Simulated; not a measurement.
Consider EuCuSeO, space group P4/nmm.

```xyz
8
Lattice="4.0222 0.0000 0.0000 0.0000 4.0222 0.0000 0.0000 0.0000 8.9927" Properties=species:S:1:pos:R:3 pbc="T T T"
Eu    2.0111    0.0000    5.6204
Eu    0.0000    2.0111    3.3724
Cu    0.0000    0.0000    0.0000
Cu    2.0111    2.0111    0.0000
Se    2.0111    0.0000    1.4750
Se    0.0000    2.0111    7.5178
O     0.0000    0.0000    4.4964
O     2.0111    2.0111    4.4964
```

Computed with an electronic-structure code: LDA with U = 4.8 eV on Cu d and U = 4.8 eV on Eu f; plane-wave spin-polarised DFT, collinear, default PAW files, self-consistent single point. Run with cutoff 420 eV, 8×8×4 k-mesh, Fermi-Dirac occupations, smearing width 0.02 eV, initial order ferro ++++, supercell matrix ([1, 0, 0], [0, 1, 0], [0, 0, 1]), start orbitals atoms, PAW set soft 2, starting moments 7 7 1 1 0 0 0 0 μB. The run is spin-polarised. Functional: LDA with U = 4.8 eV on Cu d and U = 4.8 eV on Eu f. The cell is a computed entry of a database, at its computed volume; whether it is the phase that this substance takes at low temperature was not checked, so the results belong to this structure alone. This state has no gap, for one spin at least. Open f shells have many stationary orbital fillings and no spin–orbit coupling acts here, so the state need not be the lowest and spin-only moments miss the orbital part.

Question: Give the site moment at this level of theory.

The site moments add up to 11.90 μB, near the cell's 12.35 μB; the rest lies between the atoms. Symmetry leaves 4 kinds of site among the 8 atoms, and equivalent atoms carry values of equal size. Of the site moment by atom, the largest in size is 6.11 μB, on Eu1.

Site moment by atom:

```tsv
atom	site moment (μB)
Eu1	6.11
Eu2	6.11
Cu3	-0.03
Cu4	-0.03
Se5	-0.05
Se6	-0.05
O7	-0.09
O8	-0.09
```

Run time: 6 min on 4 threads of Arm Neoverse V1, shared host (SCF, LDA+U, spin-polarised, EuCuSeO, 8 atoms, k-mesh 8×8×4, cutoff 420 eV).

[Logs and program files are shortened in this print: banners, set-up blocks, solver, clock and traceback lines can be left out without a mark of their own.]

[Logs are printed without paths, hosts, clocks, repeated set-up lines and the standing remarks that a program may print on its own settings, such as how far it seeks lower states.]

[Hosts, paths, dates, database ids (printed as entryN), source tags and the programs' standing remarks are cut or masked in the printed files.]

[Where a cell is said to come from a database of computed structures, the database is the Materials Project.]
